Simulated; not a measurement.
## Pb_Ga in Ga2O3 (C2/m), charge −1

One charge state (−1) of a substitutional impurity in Ga2O3 (C2/m), run in a cell of 120 host atoms with 1 Ga taken out and 1 Pb put in.

Program: an electronic-structure code. Level of theory: plane-wave PAW DFT, r2SCAN; relaxation and single points of a defect supercell at fixed charge in a uniform background. Results are calculated unless marked as measured.

### 1. Set-up

The cell holds 120 atoms: 47 Ga, 72 O and 1 Pb. Its edges and angles: a = 12.253 Å, b = 9.117 Å, c = 11.616 Å, α = 90.0°, β = 103.8°, γ = 90.0°. It derives from Ga2O3 (space group C2/m). Nearest the centre at fractional (0.591, 0.500, 0.397): Pb48 at 0.00 Å, O78 at 1.83 Å, O90 at 1.84 Å, O50 at 1.84 Å, O56 at 1.87 Å, Ga88 at 3.04 Å, Ga8 at 3.04 Å, Ga42 at 3.28 Å. The cell carries charge −1.

The host's dielectric constants go in as inputs: (4.07, 4.18, 4.18) for the electrons alone, principal values (10.78, 10.83, 13.86) with the ions, computed on the host (DFPT, PBEsol, on the r2SCAN cell), and a cell off the functional's own equilibrium shifts the ionic part.

The cell's shortest repeat is 9.1 Å.

### 2. Relaxation, r2SCAN

Each atom starts 0.05 Å or so off its site in a random direction: a symmetric start keeps its symmetry, and would miss off-centre moves and Jahn–Teller distortions. Forces are taken at one point at (¼, ¼, ¼). The cell holds 1 electron more than the neutral one, with a uniform background that keeps it neutral on the whole.

The input, qm1.relax/input.yaml:

```yaml
crystal:
  lattice:
    - [12.25319083, 0.0, -0.00523009]
    - [0.0, 3.03896096, 0.0]
    - [-1.38346229, 0.0, 5.64095242]
  atoms:
    - { symbol: Ga, position: [0.34129147, 0.0, 0.68554557] }
    - { symbol: Ga, position: [0.84129147, 0.5, 0.68554557] }
    - { symbol: Ga, position: [0.15870853, 0.5, 0.31445443] }
    - { symbol: Ga, position: [0.65870853, 0.0, 0.31445443] }
    - { symbol: Ga, position: [0.4094761, 0.5, 0.2051927] }
    - { symbol: Ga, position: [0.9094761, 0.0, 0.2051927] }
    - { symbol: Ga, position: [0.0905239, 0.0, 0.7948073] }
    - { symbol: Ga, position: [0.5905239, 0.5, 0.7948073] }
    - { symbol: O, position: [0.003746, 0.5, 0.74380369] }
    - { symbol: O, position: [0.503746, 0.0, 0.74380369] }
    - { symbol: O, position: [0.496254, 0.0, 0.25619631] }
    - { symbol: O, position: [0.996254, 0.5, 0.25619631] }
    - { symbol: O, position: [0.32666853, 0.5, 0.43647625] }
    - { symbol: O, position: [0.82666853, 0.0, 0.43647625] }
    - { symbol: O, position: [0.17333147, 0.0, 0.56352375] }
    - { symbol: O, position: [0.67333147, 0.5, 0.56352375] }
    - { symbol: O, position: [0.16419004, 0.0, 0.10911846] }
    - { symbol: O, position: [0.66419004, 0.5, 0.10911846] }
    - { symbol: O, position: [0.33580996, 0.5, 0.89088154] }
    - { symbol: O, position: [0.83580996, 0.0, 0.89088154] }
  supercell: [1, 3, 2]
  defects: [{ substitution: { at: 47, symbol: Pb } }]
total_charge: -1
basis:
  ecutwfc: 500
  xc_grid: 2
hamiltonian:
  xc: r2scan
  pseudopotentials: { kind: paw, paw: { folder: soft_1 } }
kpoints:
  mp_grid: { grid: [1, 1, 1], shift: [0.25, 0.25, 0.25] }
scf:
  occupations: { method: fixed }
  max_iter: 100
output:
  forces: true
  charged_corrections:
    epsilon: [4.07, 4.18, 4.18]
    static_epsilon: [[11.02, 0.0, -0.83], [0.0, 10.83, 0.0], [-0.83, 0.0, 13.62]]
relax:
  f_tol: 0.02
  max_steps: 80
  random_displacement: { amplitude: 0.05, seed: 9193 }
checkpoint:
  write: "../qm1.relax.run"
  compress: false
  write_wavefunctions: true
  write_every: 100000
```

Started as:

```console
> dft run input.yaml --threads 32 --pin off --max-ram 56524MiB --backend cuda --events-out ev --progress --plain --runs-dir out --max-vram 78GiB
```

Numbers of over 12 decimals in the logs are rounded to 6 here.

The program printed:

```text
[... repeated set-up lines and file paths are left out, and long positions are rounded to six places ...]
Engine: dft, aarch64-unknown-linux-gnu
Pseudopotentials: kind: paw
Pseudopotential: Ga, paw, valence charge 13, recommended cutoff 500 eV (meta_gga), soft_1/Ga.paw
Pseudopotential: O, paw, valence charge 6, recommended cutoff 500 eV (meta_gga), soft_1/O.paw
Pseudopotential: Pb, paw, valence charge 14, recommended cutoff 500 eV (meta_gga), soft_1/Pb.paw
Functional definition: r2SCAN
  parameter k0 = 0.174
  parameter k1 = 0.065
  parameter a1 = 4.9479
  exchange = r2scan_x(k0 = k0, k1 = k1, a1 = a1)
  correlation = r2scan_c
[...]
Crystal: 120 atoms, lattice volume = 1260.180 Å³
Basis set: ecut = 500 eV, 32007 PW (Γ), exchange–correlation on 180×144×180 points (8 copies of the dense FFT grid, shifted against one another)
Bands: 649, of which v1, the nominal top of the filled ones, is band 529 counted from 1 (528 counted from 0)
Symmetry: 1 space group operations
k-points: 1
Non-local potential: Ga, projectors of the file, l = 0: 2, l = 1: 2, l = 2: 3, l = 3: 1
Non-local potential: O, projectors of the file, l = 0: 2, l = 1: 2, l = 2: 1
Non-local potential: Pb, projectors of the file, l = 0: 2, l = 1: 2, l = 2: 2, l = 3: 1
PAW form: soft (Blöchl's): semilocal exchange-correlation on the pseudo side does not see the compensation charge
PAW frozen core: Ga, regenerated for the run's functional (the file was generated under x = pbe(κ = 0.804, μ = 0.219515), c = pbe(β = 0.066725))
PAW frozen core: O, regenerated for the run's functional (the file was generated under x = pbe(κ = 0.804, μ = 0.219515), c = pbe(β = 0.066725))
PAW frozen core: Pb, regenerated for the run's functional (the file was generated under x = pbe(κ = 0.804, μ = 0.219515), c = pbe(β = 0.066725))
PAW one-centre angular grid: Ga, 590 points (default); XC on 160 Gauss nodes
PAW one-centre angular grid: O, 302 points (default); XC on 160 Gauss nodes
PAW one-centre angular grid: Pb, 590 points (default); XC on 160 Gauss nodes
Initial density: superposition of atomic densities (chi_scale 0.1, normalization cell, long waves kept (reshape's long-wave potential 0.27 eV rms))
Initial wavefunctions: pseudopotential atomic-orbital guess
[...]
Functional: x = r2scan, c = r2scan; τ floored in thin density (d = 2e-4 eV/Å³)
SCF iter   1: F=—  HF=-231067.798623 eV  |F-HF|=—  |Δ(HF+E_count)|=         —  Δρ=1.27e-1  dr2=1.04e2  dr2_τ=8.25e0  ethr=3.10e-3  ⟨swp⟩=5.0  Hψ=1873  notcnv=0  defer=118
preconditioner: auto → Resta (q_TF=auto, 2.650 Å⁻¹)  ε∞=3.9  [insulator: Δε(μ)=0.793 eV  Ē_g=19.896 eV  n_scr=386 (ndim 8)  ℏωp=34.0 eV  f_vac=0.000  ε∞_Penn≈3.9]
SCF iter   2: F=—  HF=-231048.034245 eV  |F-HF|=—  |Δ(HF+E_count)|=    1.98e1  Δρ=5.91e-2  dr2=2.11e1  dr2_τ=8.59e-1  ethr=3.10e-3  ⟨swp⟩=3.0  Hψ=1234  notcnv=0  defer=118
[...]
SCF iter   9: F=-231044.127961 eV  HF=-231044.127962 eV  |F-HF|=2.85e-7  |Δ(HF+E_count)|=   2.06e-5  Δρ=1.93e-5  dr2=4.29e-6  dr2_τ=3.55e-7  ethr=9.45e-10  ⟨swp⟩=4.0  Hψ=2869  notcnv=0
SCF 1 converged in 9 iterations: F = -231044.127961 eV  dr2 = 4.29e-6
  greatest PAW one-centre occupation: 0.997 electrons in one spin orbital (limit 2), on the Ga atom at site 2 (counted from 0), in its partial waves of l = 2
relax step   1: F+E_penalty+E_count = -231044.12796124 eV  Δ(F+E_penalty+E_count) = +0.000e0 eV  max|allowed force component| = 8.512e0 eV/Å  Δτ_max = 0.0000 Å  (9 SCF iters, dr2 threshold 1.00e-5 eV, accepted)
[... the SCF cycles and remarks between the steps are left out from here to the last step ...]
relax step   2: F+E_penalty+E_count = -231049.46372043 eV  Δ(F+E_penalty+E_count) = -5.336e0 eV  max|allowed force component| = 2.744e0 eV/Å  Δτ_max = 0.1902 Å  (7 SCF iters, dr2 threshold 1.00e-4 eV, accepted)
relax step   3: F+E_penalty+E_count = -231051.34604816 eV  Δ(F+E_penalty+E_count) = -1.882e0 eV  max|allowed force component| = 1.510e0 eV/Å  Δτ_max = 0.1666 Å  (7 SCF iters, dr2 threshold 1.00e-4 eV, accepted)
relax step   4: F+E_penalty+E_count = -231051.88476824 eV  Δ(F+E_penalty+E_count) = -5.387e-1 eV  max|allowed force component| = 4.520e-1 eV/Å  Δτ_max = 0.2000 Å  (7 SCF iters, dr2 threshold 1.00e-4 eV, accepted)
relax step   5: F+E_penalty+E_count = -231051.92308718 eV  Δ(F+E_penalty+E_count) = -3.832e-2 eV  max|allowed force component| = 6.057e-1 eV/Å  Δτ_max = 0.2000 Å  (7 SCF iters, dr2 threshold 1.83e-5 eV, accepted)
relax step   6: F+E_penalty+E_count = -231051.95301029 eV  Δ(F+E_penalty+E_count) = -2.992e-2 eV  max|allowed force component| = 2.011e-1 eV/Å  Δτ_max = 0.1112 Å  (6 SCF iters, dr2 threshold 3.29e-5 eV, accepted)
relax step   7: F+E_penalty+E_count = -231051.98090313 eV  Δ(F+E_penalty+E_count) = -2.789e-2 eV  max|allowed force component| = 4.746e-2 eV/Å  Δτ_max = 0.0355 Å  (7 SCF iters, dr2 threshold 4.46e-6 eV, accepted)
relax step   8: F+E_penalty+E_count = -231051.98160786 eV  Δ(F+E_penalty+E_count) = -7.047e-4 eV  max|allowed force component| = 2.050e-2 eV/Å  Δτ_max = 0.0059 Å  (7 SCF iters, accepted)
[...]
relax step   9: F+E_penalty+E_count = -231051.98190774 eV  Δ(F+E_penalty+E_count) = -2.999e-4 eV  max|allowed force component| = 8.666e-3 eV/Å  Δτ_max = 0.0122 Å  (7 SCF iters, accepted)
[...]
SCF converged after 2 iterations
[...]
- { symbol: Ga, position: [0.156999, 0.499904, 0.657607] }
    - { symbol: Ga, position: [0.662035, 0.332135, 0.664909] }
    - { symbol: Ga, position: [0.408165, 0.499923, 0.602590] }
    - { symbol: Ga, position: [0.906204, 0.333797, 0.603239] }
    - { symbol: Ga, position: [0.089667, 0.333169, 0.897041] }
    - { symbol: Ga, position: [0.585602, 0.499896, 0.895699] }
    - { symbol: O, position: [0.003754, 0.499901, 0.873001] }
    - { symbol: O, position: [0.501343, 0.331711, 0.869540] }
    - { symbol: O, position: [0.496639, 0.333857, 0.625570] }
    - { symbol: O, position: [0.994341, 0.499896, 0.628984] }
    - { symbol: O, position: [0.325786, 0.499893, 0.718398] }
    - { symbol: O, position: [0.831984, 0.326789, 0.725780] }
    - { symbol: O, position: [0.172826, 0.333398, 0.782026] }
    - { symbol: O, position: [0.675414, 0.499905, 0.790744] }
    - { symbol: O, position: [0.162805, 0.334145, 0.555205] }
    - { symbol: O, position: [0.692071, 0.499868, 0.584999] }
    - { symbol: O, position: [0.336185, 0.499902, 0.946113] }
    - { symbol: O, position: [0.838339, 0.331357, 0.947705] }
    - { symbol: Ga, position: [0.332782, 0.671174, 0.344068] }
    - { symbol: Ga, position: [0.841692, 0.833439, 0.342609] }
    - { symbol: Ga, position: [0.158425, 0.835559, 0.154406] }
    - { symbol: Ga, position: [0.663229, 0.665057, 0.151878] }
    - { symbol: Ga, position: [0.410224, 0.831991, 0.105697] }
    - { symbol: Ga, position: [0.913795, 0.668036, 0.102967] }
    - { symbol: Ga, position: [0.089642, 0.667707, 0.398099] }
    - { symbol: Ga, position: [0.590109, 0.837226, 0.398267] }
    - { symbol: O, position: [0.004458, 0.834589, 0.373157] }
    - { symbol: O, position: [0.484246, 0.697447, 0.364530] }
    - { symbol: O, position: [0.498302, 0.665588, 0.126643] }
    - { symbol: O, position: [0.998165, 0.835773, 0.126928] }
    - { symbol: O, position: [0.321147, 0.837943, 0.214934] }
    - { symbol: O, position: [0.832576, 0.675348, 0.217185] }
    - { symbol: O, position: [0.170378, 0.666486, 0.280811] }
    - { symbol: O, position: [0.673992, 0.833739, 0.282754] }
    - { symbol: O, position: [0.163708, 0.666770, 0.053600] }
    - { symbol: O, position: [0.663898, 0.834906, 0.053975] }
    - { symbol: O, position: [0.322879, 0.837957, 0.447979] }
    - { symbol: O, position: [0.837000, 0.665646, 0.444509] }
    - { symbol: Ga, position: [0.339994, 0.667291, 0.843512] }
    - { symbol: Ga, position: [0.843331, 0.834013, 0.844101] }
    - { symbol: Ga, position: [0.157944, 0.833007, 0.656974] }
    - { symbol: Ga, position: [0.662051, 0.667655, 0.664915] }
    - { symbol: Ga, position: [0.408207, 0.833077, 0.600921] }
    - { symbol: Ga, position: [0.906232, 0.666010, 0.603247] }
    - { symbol: Ga, position: [0.089671, 0.666632, 0.897051] }
    - { symbol: Ga, position: [0.589265, 0.833350, 0.897530] }
    - { symbol: O, position: [0.005263, 0.834395, 0.872744] }
    - { symbol: O, position: [0.501343, 0.668076, 0.869533] }
    - { symbol: O, position: [0.496629, 0.666003, 0.625506] }
    - { symbol: O, position: [0.995383, 0.832164, 0.628500] }
    - { symbol: O, position: [0.326236, 0.832855, 0.718285] }
    - { symbol: O, position: [0.832000, 0.673019, 0.725784] }
    - { symbol: O, position: [0.172822, 0.666429, 0.782029] }
    - { symbol: O, position: [0.672923, 0.833716, 0.783018] }
    - { symbol: O, position: [0.162788, 0.665661, 0.555203] }
    - { symbol: O, position: [0.665820, 0.832321, 0.555946] }
    - { symbol: O, position: [0.336695, 0.833356, 0.947051] }
    - { symbol: O, position: [0.838354, 0.668465, 0.947692] }
```

The job ended after 14 s (1 × NVIDIA GB200 with 32 threads of Arm Neoverse V2, shared host; peak memory 2.6 GiB; 48 s of CPU time).

Step by step:

| step | energy less that of the first step (eV) | largest force component (eV/Å) |
| --- | --- | --- |
| 1 | 0.0000 | 8.5120 |
| 2 | -5.3358 | 2.7439 |
| 3 | -7.2181 | 1.5098 |
| 4 | -7.7568 | 0.4520 |
| 5 | -7.7951 | 0.6057 |
| 6 | -7.8250 | 0.2011 |
| 7 | -7.8529 | 0.0475 |
| 8 | -7.8536 | 0.0205 |
| 9 | -7.8539 | 0.0087 |

The atoms that moved most (Å, from the sites as typed, ahead of the random displacement, the mean shift of all atoms taken out):

| atom | dx | dy | dz | length |
| --- | --- | --- | --- | --- |
| O78 | 0.260 | 0.000 | 0.340 | 0.428 |
| O90 | -0.216 | 0.281 | -0.086 | 0.365 |
| O50 | -0.214 | -0.278 | -0.083 | 0.360 |
| O56 | 0.250 | -0.001 | -0.249 | 0.352 |
| O99 | -0.163 | 0.043 | 0.026 | 0.171 |
| O19 | -0.162 | -0.042 | 0.026 | 0.169 |
| O58 | 0.068 | 0.000 | -0.096 | 0.118 |
| Ga81 | -0.105 | 0.042 | 0.012 | 0.114 |

The largest force component ends at 0.0087 eV/Å, within the tolerance of 0.02 eV/Å. The energy fell by 7.85 eV, counted from the randomly displaced start.

Neighbours of Pb48 at the end:

| atom | distance (Å) |
| --- | --- |
| O50 | 2.201 |
| O90 | 2.202 |
| O78 | 2.210 |
| O56 | 2.241 |
| Ga88 | 3.073 |
| Ga8 | 3.076 |
| O100 | 3.303 |
| O60 | 3.304 |
| O59 | 3.325 |
| Ga42 | 3.345 |
| Ga104 | 3.358 |
| Ga64 | 3.361 |

### 3. Single point on the relaxed structure

Defect states can disperse in a cell of this size, so the energy is taken again at a 2×2×2 shifted mesh, on the relaxed structure. This run also reports how far each state near the gap is spread.

The sampling is now a 2×2×2 shifted mesh.

The input, qm1.point/input.yaml:

```yaml
crystal:
  checkpoint: "../qm1.relax.run"
  host: checkpoint
total_charge: -1
basis:
  ecutwfc: 500
  xc_grid: 2
hamiltonian:
  xc: r2scan
  pseudopotentials: { kind: paw, paw: { folder: soft_1 } }
kpoints:
  mp_grid: { grid: [2, 2, 2], shift: [0.5, 0.5, 0.5] }
scf:
  occupations: { method: fermi_dirac, width: 0.01 }
  max_iter: 100
output:
  forces: true
  eigenvalues: true
  charged_corrections:
    epsilon: [4.07, 4.18, 4.18]
    static_epsilon: [[11.02, 0.0, -0.83], [0.0, 10.83, 0.0], [-0.83, 0.0, 13.62]]
    defect_position: [0.590524, 0.5, 0.397404]
  eigenstates: { localisation: true }
  populations: true
  band_densities: [{ bands: [v1, v1] }, { bands: [c1, c1] }]
  write_density: true
  write_potential: true
  volumetric_format: npy
checkpoint:
  read: "../qm1.relax.run"
  write: "../qm1.point.run"
  compress: false
  write_wavefunctions: false
  write_every: 100000
```

The program printed:

```text
crystal.checkpoint: the structure is that of <dir>, a `relax` run, at its step 9: its result, under r2scan at a charge of -1 e; 120 atoms read, 0 with a starting moment; crystal.structure_sha256 for t [...]
[...]
Crystal: 120 atoms, lattice volume = 1260.180 Å³
Basis set: ecut = 500 eV, 32007 PW (Γ), exchange–correlation on 180×144×180 points (8 copies of the dense FFT grid, shifted against one another)
Bands: 649, of which v1, the nominal top of the filled ones, is band 529 counted from 1 (528 counted from 0)
[...]
SCF iter   2: F=—  HF=-231051.977319 eV  |F-HF|=—  |Δ(HF+E_count)|=   7.29e-5  Δρ=6.22e-5  dr2=6.26e-5  dr2_τ=3.99e-6  ethr=3.19e-8  ⟨swp⟩=2.0  Hψ=4436  notcnv=0
[...]
SCF iter   4: F=—  HF=-231051.981824 eV  |F-HF|=—  |Δ(HF+E_count)|=   3.12e-6  Δρ=7.47e-6  dr2=6.01e-7  dr2_τ=5.20e-8  ethr=1.26e-9  ⟨swp⟩=2.0  Hψ=4436  notcnv=0
SCF iter   5: F=—  HF=-231051.981824 eV  |F-HF|=—  |Δ(HF+E_count)|=   7.28e-8  Δρ=3.53e-6  dr2=1.22e-7  dr2_τ=1.31e-8  ethr=9.45e-12  ⟨swp⟩=13.0  Hψ=20953  notcnv=0
[...]
SCF 1 converged in 6 iterations: F = -231051.981824 eV  dr2 = 1.09e-8
[...]
SCF converged after 6 iterations
[...]
--- Löwdin populations: 120 sites ---
[...]
spilling = 0.002769 (of n_electrons = 1058.000000)
--- Band densities, each state counted as filled ---
[...]
```

The job ended after 8.7 s (1 × NVIDIA GB200 with 32 threads; peak memory 4 GiB; 84 s of CPU time).

In the SCF lines HF is the Harris–Foulkes energy and dr2 the Hartree energy of the density residual, in eV; the loop may stop once dr2 is under the threshold and the program's other checks hold. Hψ counts applications of the Hamiltonian.

Under r2SCAN at a 2×2×2 shifted mesh the largest force component on this structure is 0.03 eV/Å.

From eigenstates.tsv, first k-point; energies on the run's zero. The participation number counts the atoms that a state is spread over, of 120; bands count from 0.

| spin | band | energy (eV) | occupation | participation | largest share on | share |
| --- | --- | --- | --- | --- | --- | --- |
| both | 523 | 7.671 | 2.00 | 32.8 | O29 | 0.08 |
| both | 524 | 7.703 | 2.00 | 30.4 | O112 | 0.09 |
| both | 525 | 7.778 | 2.00 | 19.9 | O78 | 0.18 |
| both | 526 | 7.918 | 2.00 | 7.8 | O90 | 0.23 |
| both | 527 | 7.948 | 2.00 | 10.1 | O90 | 0.21 |
| both | 528 | 10.168 | 2.00 | 7.0 | Pb48 | 0.25 |
| both | 529 | 11.854 | 0.00 | 114.8 | Pb48 | 0.01 |
| both | 530 | 12.587 | 0.00 | 105.1 | Ga108 | 0.02 |
| both | 531 | 12.785 | 0.00 | 103.6 | Ga85 | 0.02 |
| both | 532 | 13.364 | 0.00 | 96.9 | Pb48 | 0.03 |
| both | 533 | 13.657 | 0.00 | 85.6 | Pb48 | 0.03 |

Under r2SCAN at the first k-point of a 2×2×2 shifted mesh, the highest filled state is spread over 7 of 120 atoms, and the lowest empty one, 1.69 eV above it, is spread over 115 of 120 atoms.

From the caveats of place-levels on the r2SCAN run of this state at a 2×2×2 shifted mesh, each cut to its opening words:

- charge −1: its displacements don't fall off away from the defect: farther atoms stand 0.023 Å off the host's places

### 4. What came out

| Quantity | Value |
| --- | --- |
| charge | −1 |
| total moment | none, the run has no spin polarisation |
| energy gained in the first finished relaxation of this state as set up | 7.85 eV, from the randomly displaced start |
| largest displacement from the ideal sites | 0.43 Å |
| neighbours of Pb48 | O 2.20, O 2.20, O 2.21, O 2.24, Ga 3.07, Ga 3.08 Å |
| correction by place-levels, image charge and alignment (r2SCAN) | -0.01 eV |
| move of Pb48 off its site | 0.03 Å |
| highest filled state at the first k-point | spread over 7 of 120 atoms |
| lowest empty state at the first k-point | 1.69 eV above it, spread over 115 of 120 atoms |

At charge −1 the cell relaxes by 7.85 eV from its start (a figure that depends in part on that start) in its first finished relaxation; after the last one (r2SCAN) atoms stand up to 0.43 Å from the ideal sites; at the first k-point the highest filled state is spread over 7 of 120 atoms and the lowest empty one lies 1.69 eV above it. place-levels (r2SCAN) holds charge −1 at 0 μB, and puts (0/−1) at 2.69 eV above the valence top, with a gap of 3.04 eV. The energy fell by 7.854 eV from the randomly displaced start; against the sites as typed, O78 ends farthest off, by 0.43 Å, once the mean shift is taken out. Against a neutral run at the same places, place-levels reads the difference in charge as narrow (1.17 Å where it is widest against the cell, wide from 1.58 Å); the carrier so read can be that of either run. What this leaves open: r2SCAN makes the gap too small and tends to spread out bound carriers; spin–orbit coupling, which can matter with heavy atoms, is left out.

[Logs are printed without paths, hosts, clocks, repeated set-up lines and the standing remarks that a program may print on its own settings, such as how far it seeks lower states.]

[Hosts, paths, dates, database ids (printed as entryN), source tags and the programs' standing remarks are cut or masked in the printed files.]

[A defect's name tells the site on which it was built; relaxed atoms can leave that site.]

[For some hosts the program warned that the k-mesh of the response run may be too coarse for force constants and the static dielectric constant; such warnings are not shown here.]
